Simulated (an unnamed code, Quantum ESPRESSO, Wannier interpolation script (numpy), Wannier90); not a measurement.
# AgAu: intrinsic spin Hall effect, part 2 of 2

Aim: the intrinsic spin Hall conductivity of AgAu and its change with filling.

Quantum ESPRESSO and Wannier90; PBE, plane waves, spinors with spin–orbit coupling; Wannier interpolation.

So far. Step 2 (The state with spin–orbit coupling): The run, held to time reversal, converged; its Fermi energy lies at 18.33 eV on this program's zero.

### 7. Check of the interpolation

Level of this step: PBE plane-wave DFT on spinors with spin-orbit coupling, PseudoDojo norm-conserving fully relativistic potentials; Wannier interpolation (Wannier90).

Before any sum the model is held against the path.

w.win

```
(the same file with)
geninterp = true
```

On the command line:

```
OMP_NUM_THREADS=1 postw90.x w > geninterp.out
```

Log:

```text
[excerpt: banners, tables of k-points and intermediate centres left out]
                                    SYSTEM
                                    ------
                              Lattice Vectors (Ang)
                    a_1     2.935167   0.000000   0.000000
                    a_2    -1.467583   2.541929   0.000000
                    a_3     0.000000   0.000000   4.696905
                   Unit Cell Volume:      35.04354  (Ang^3)
                        Reciprocal-Space Vectors (Ang^-1)
                    b_1     2.140657   1.235909  -0.000000
                    b_2     0.000000   2.471818   0.000000
                    b_3     0.000000  -0.000000   1.337729
 *----------------------------------------------------------------------------*
 |   Site       Fractional Coordinate          Cartesian Coordinate (Ang)     |
 +----------------------------------------------------------------------------+
 | ag   1   0.00000   0.00000   0.50000   |    0.00000   0.00000   2.34845    |
 | au   1   0.66667   0.33333   0.00000   |    1.46758   0.84731   0.00000    |
 *----------------------------------------------------------------------------*
 *-------------------------------- POSTW90 -----------------------------------*
 |  Number of Wannier Functions               :                36             |
 |  Number of electrons per state             :                 1             |
 |  Scissor shift applied to conduction bands :             0.000             |
 |  Number of valence bands                   :       not defined             |
 |  Fermi energy (eV)                         :             0.000             |
 |  Output verbosity (1=low, 5=high)          :                 1             |
 |  Timing Level (1=low, 5=high)              :                 1             |
[... cut ...]
 *----------------------------------------------------------------------------*
 *----------------------------------------------------------------------------*
 *------------------------Generic Band Interpolation--------------------------*
 |  Compute Properties at given k-points      :                 T             |
 |  Calculate band gradients                  :                 F             |
 |  Write data into a single file             :                 T             |
 *----------------------------------------------------------------------------*
 *---------------------------------- K-MESH ----------------------------------*
 +----------------------------------------------------------------------------+
 |                    Distance to Nearest-Neighbour Shells                    |
 |                    ------------------------------------                    |
 |          Shell             Distance (Ang^-1)          Multiplicity         |
 |          -----             -----------------          ------------         |
 +----------------------------------------------------------------------------+
 | The b-vectors are chosen automatically                                     |
 | The following shells are used:                       1,  2                 |
 +----------------------------------------------------------------------------+
 |                        Shell   # Nearest-Neighbours                        |
 |                        -----   --------------------                        |
 |                          1               2                                 |
 |                          2               6                                 |
 +----------------------------------------------------------------------------+
 | Completeness relation is fully satisfied [Eq. (B1), PRB 56, 12847 (1997)]  |
 +----------------------------------------------------------------------------+
 |                  b_k Vectors (Ang^-1) and Weights (Ang^2)                  |
 |                  ----------------------------------------                  |
 |            No.         b_k(x)      b_k(y)      b_k(z)        w_b           |
 |            ---        --------------------------------     --------        |
 +----------------------------------------------------------------------------+
 |                           b_k Directions (Ang^-1)                          |
 |                           -----------------------                          |
 |            No.           x           y           z                         |
 |            ---        --------------------------------                     |
 +----------------------------------------------------------------------------+
 Reading restart information from file w.chk :
 written on   at 00:07:53 ... done
 *---------------------------------------------------------------------------*
 |                      Generic Band Interpolation routines                  |
 *---------------------------------------------------------------------------*
 |                                All done.                                  |
 *---------------------------------------------------------------------------*
 *===========================================================================*
 *===========================================================================*
 All done: postw90 exiting
```

Wannier model against the run's bands. Electronic bands along the path, in eV, zero at the Fermi level; # counts the bands kept:

```csv
point,#19,#20,#21,#22,#23,#24,#25,#26
Γ,-2.69,-2.69,-2.06,-2.06,-0.44,-0.44,3.80,3.80
halfway,-2.92,-2.92,-2.16,-2.16,3.38,3.38,4.13,4.13
M,-1.66,-1.66,0.27,0.27,1.68,1.68,6.46,6.46
halfway,-2.12,-2.05,0.97,1.17,1.62,1.80,6.85,7.14
K,-2.33,-2.31,1.82,1.87,3.24,3.25,3.46,3.47
halfway,-2.44,-2.37,-2.30,-2.08,4.29,4.30,4.34,4.43
Γ,-2.69,-2.69,-2.06,-2.06,-0.44,-0.44,3.80,3.80
halfway,-2.88,-2.88,-2.25,-2.25,-2.18,-2.06,7.25,7.25
A,-2.96,-2.96,-2.70,-2.70,-2.21,-2.21,13.55,13.55
halfway,-2.64,-2.64,-2.19,-2.19,-1.57,-1.57,11.29,11.30
L,-1.66,-1.66,0.47,0.47,1.01,1.01,3.65,3.65
```

The same for DFT:

```csv
point,#19,#20,#21,#22,#23,#24,#25,#26
Γ,-2.69,-2.69,-2.06,-2.06,-0.44,-0.44,3.61,3.61
M,-1.66,-1.66,0.09,0.09,1.42,1.42,6.22,6.22
K,-2.33,-2.30,1.84,1.86,3.17,3.22,3.32,3.33
Γ,-2.69,-2.69,-2.06,-2.06,-0.44,-0.44,3.61,3.61
A,-2.96,-2.96,-2.69,-2.69,-2.21,-2.21,11.00,11.00
L,-1.66,-1.66,0.32,0.32,0.86,0.86,3.37,3.37
```

Read from the output:

```yaml
miss_along_the_path_near_the_fermi_energy_r_m_s: 0.0932 eV
miss_along_the_path_near_the_fermi_energy_largest: 0.2624 eV
```

### 8. Berry-phase sums

The spin Berry curvature peaks sharply where spin–orbit coupling splits states near the Fermi energy, so the sum is repeated on finer meshes, and a temperature smooths the occupation step.

A script takes Wannier90's subspace and gauge as they are, with no iterations of its own, and reads the exact spin matrices. Pairs of states closer than 0.02 eV are damped in the spin and orbital sums (the key broadening serves the optics alone). Meshes are rounded to multiples of the Wannier mesh, and the results are averaged over the point group, which imposes its zeros and equalities. The key l_leaves_out drops the listed p shells from the orbital operator. 

berry.in

```
seed = w
model = wannier90
reduce_mesh = true
fermi_energy = 18.32524
temperature = 300
threads = 4
electrons = 22
meshes = 30 30 18  65 65 39  95 95 57
outer_window = 9.45 56.1
frozen_window = 9.45 21.33
l_leaves_out = 2 5  # p shells of the metals
broadening = 0.1
plane = -0.5 -0.0 -0.5  1 0 0  0 0 1
plane_points = 61
node_window = 0.2
node_mesh = 14
```

On the command line:

```
python berry.py berry.in
```

Log:

```text
Wannier interpolation of Berry-phase quantities

 bands 74, functions 36, k-points 75 (5 5 3), neighbours 8
 states in the outer window: 66 to 72; frozen: 22 to 24
 subspace: Omega_I = 26.5093 A^2 [...]; least singular value of the projections 1.88e-01; [...]; share on the trial orbitals 0.9950
 total spread 45.7001 A^2
   n      centre (A)                     spread (A^2)
   1    0.0000    0.0000    2.3485     1.8290
   2    0.0000    0.0000    2.3485     1.8290
   3    0.0000    0.0000    2.3485     1.9629
   4    0.0000    0.0000    2.3485     1.9629
   5    0.0000   -0.0335    2.3485     1.9430
   6    0.0000   -0.0335    2.3485     1.9430
[...]
sums are averaged over 24 operations of the point group (12 with time reversal)
 Fermi level of the model for 22 electrons at 300 K: 18.4108 eV (+86 meV from the typed one)
 model ready after 8 s

 anomalous Hall conductivity at the Fermi level (S/cm)
   mesh            T = 0: yz          zx          xy    |  T: yz          zx          xy       seconds   points summed
   30   30   18          0.0         0.0         0.0  |         0.0         0.0         0.0      10.2     16200
   65   65   39          0.0         0.0         0.0  |         0.0         0.0         0.0       9.1     11025
   95   95   57          0.0         0.0         0.0  |         0.0         0.0         0.0      17.6     30000
 mesh 30 30 18: spin Hall z:xy x:yz y:zx     238.8     516.8     224.2; orbital     184.9      56.6     132.3; Nernst   0.000   0.000   0.000
 mesh 65 65 39: spin Hall z:xy x:yz y:zx     245.6     532.0     214.2; orbital     187.3      60.2     133.5; Nernst   0.000   0.000   0.000
 mesh 95 95 57: spin Hall z:xy x:yz y:zx     261.2     539.1     172.6; orbital     186.2      60.4     130.6; Nernst   0.000   0.000   0.000
 largest part removed by the averaging on the shifted mesh 30 30 18 (noise of model and mesh): ahc 1, shc 57, ohc 8

 at the Fermi level, T = 300 K: states below 21.999, density of states 0.600 /eV a cell
[...]
plasma energies xx yy zz (eV):    8.593    8.593    7.965
[...]
spin Hall conductivity ((hbar/e) S/cm); rows current, columns field
   x         0.0        0.0        0.0
             0.0        0.0      539.1
             0.0     -172.6        0.0
   y         0.0        0.0     -539.1
             0.0        0.0        0.0
           172.6        0.0        0.0
   z         0.0      261.2        0.0
          -261.2        0.0        0.0
             0.0        0.0        0.0
 orbital (atom-centred) Hall conductivity ((hbar/e) S/cm); rows current, columns field
   x         0.0        0.0        0.0
             0.0        0.0       60.4
             0.0     -130.6        0.0
   y         0.0        0.0      -60.4
             0.0        0.0        0.0
           130.6        0.0        0.0
   z         0.0      186.2        0.0
          -186.2        0.0        0.0
             0.0        0.0        0.0
[...]
curvature map on 61 x 61 points: largest |Omega| x y z (A^2)        4.8        8.4        0.0

 touching points of neighbouring bands within 0.2 eV: 4 found (1 s; the search isn't exhaustive)
    k (fractional)              lower band  E-EF (eV)  Chern number
   0.0000  -0.2700   0.2961       23      -0.087 line or unresolved
  -0.2700   0.0000   0.2961       23      -0.087 line or unresolved
   0.0000  -0.2787  -0.2902       23       0.067 line or unresolved
  -0.2787   0.0000  -0.2902       23       0.067 line or unresolved

 done after 51 s
```

Run time: 51 s. Hardware: 4 threads; peak memory 0.42 GiB.

The model misses the run's bands near the Fermi energy by more than 50 meV r.m.s. or 400 meV, so its sums are not taken as properties.

Read from the output:

| Quantity | Value |
| --- | --- |
| least singular value of the projections | 0.1882 |
| miss along the path near the Fermi energy, r.m.s. | 0.0932 eV |
| miss along the path near the Fermi energy, largest | 0.2624 eV |

### 9. Spin Hall conductivity by postw90

postw90 gives one component by its own formula, as a check of size and sign.

w.win

```
(the same file with)
berry = true
berry_task = shc
shc_method = qiao
berry_kmesh = 20 20 12
shc_alpha = 3
shc_beta = 1
shc_gamma = 2
kubo_adpt_smr = false
kubo_smr_fixed_en_width = 0.05
fermi_energy_min = 17.3252
fermi_energy_max = 19.3252
fermi_energy_step = 0.1
```

On the command line:

```
OMP_NUM_THREADS=1 mpirun -n 4 postw90.x w > shc.out
```

Log:

```text
[excerpt: banners, tables of k-points and intermediate centres left out]
                                    SYSTEM
                                    ------
                              Lattice Vectors (Ang)
                    a_1     2.935167   0.000000   0.000000
                    a_2    -1.467583   2.541929   0.000000
                    a_3     0.000000   0.000000   4.696905
                   Unit Cell Volume:      35.04354  (Ang^3)
                        Reciprocal-Space Vectors (Ang^-1)
                    b_1     2.140657   1.235909  -0.000000
                    b_2     0.000000   2.471818   0.000000
                    b_3     0.000000  -0.000000   1.337729
 *----------------------------------------------------------------------------*
 |   Site       Fractional Coordinate          Cartesian Coordinate (Ang)     |
 +----------------------------------------------------------------------------+
 | ag   1   0.00000   0.00000   0.50000   |    0.00000   0.00000   2.34845    |
 | au   1   0.66667   0.33333   0.00000   |    1.46758   0.84731   0.00000    |
 *----------------------------------------------------------------------------*
 *-------------------------------- POSTW90 -----------------------------------*
 |  Number of Wannier Functions               :                36             |
 |  Number of electrons per state             :                 1             |
 |  Scissor shift applied to conduction bands :             0.000             |
 |  Number of valence bands                   :       not defined             |
 |  Fermi energy     :      21 steps from   17.325 to   19.325 eV             |
 |  Output verbosity (1=low, 5=high)          :                 1             |
 |  Timing Level (1=low, 5=high)              :                 1             |
[... cut ...]
 +----------------------------------------------------------------------------+
 | Completeness relation is fully satisfied [Eq. (B1), PRB 56, 12847 (1997)]  |
 +----------------------------------------------------------------------------+
 |                  b_k Vectors (Ang^-1) and Weights (Ang^2)                  |
 |                  ----------------------------------------                  |
 |            No.         b_k(x)      b_k(y)      b_k(z)        w_b           |
 |            ---        --------------------------------     --------        |
 +----------------------------------------------------------------------------+
 |                           b_k Directions (Ang^-1)                          |
 |                           -----------------------                          |
 |            No.           x           y           z                         |
 |            ---        --------------------------------                     |
 +----------------------------------------------------------------------------+
 Reading restart information from file w.chk :
 written on   at 00:07:53 ... done
 Reading overlaps from w.mmn in get_AA_R
 Reading spin matrices from w.spn in get_SS_R : Created
 Reading spin matrices from w.spn in get_SHC_R : Created
 Reading overlaps from w.mmn in get_SHC_R
 Properties calculated in module  b e r r y
   * Spin Hall Conductivity
     Qiao's SHC (Phys.Rev.B 98.214402)
     Fermi energy scan
 Calculation started
   k-points       wall      diff
 Interpolation grid: 20 20 12
 Using fixed smearing
       fixed smearing width    0.050 eV
 Output data files related to Spin Hall conductivity:
   * w-shc-fermiscan.dat
 All done: postw90 exiting
```

T = 0 K, mesh [20, 20, 12]. The spin Hall conductivity, y:zx by shift of the Fermi energy, zero at the Fermi energy typed for the model:

```csv
shift of the Fermi energy (eV),"spin Hall conductivity, y:zx ((hbar/e) S/cm)"
-1.000,3707
-0.900,-5893
-0.800,-5764
-0.700,-5840
-0.600,-5942
-0.500,-6174
-0.400,-5987
-0.300,-6031
-0.200,-6222
-0.100,188
0.000,322
0.100,-207
0.200,116
0.300,-265
0.400,-335
0.500,140
0.600,64.4
0.700,55.7
0.800,357
0.900,-31.9
1.000,-77.1
```

The scan is centred on the Fermi energy typed for the model. At zero temperature and on this coarse mesh it is a rough check.

### 10. Summary of results

| Quantity | Value |
| --- | --- |
| Hall conductivities | none obtained |

**Reading.** No Hall value is taken from this chain: the model missed its limits, as told above.

[Logs and program files are shortened in this print: banners, set-up blocks, solver, clock and traceback lines can be left out without a mark of their own.]

[Logs are printed without paths, hosts, clocks, repeated set-up lines and the standing remarks that a program may print on its own settings, such as how far it seeks lower states.]

[Hosts, paths, dates, database ids (printed as entryN), source tags and the programs' standing remarks are cut or masked in the printed files.]

[Where a cell is said to come from a database of computed structures, the database is the Materials Project.]

[Lattice constants of own cells that a recipe calls measured were typed without a cited source.]

[This study's Quantum ESPRESSO runs used version 7.5.]
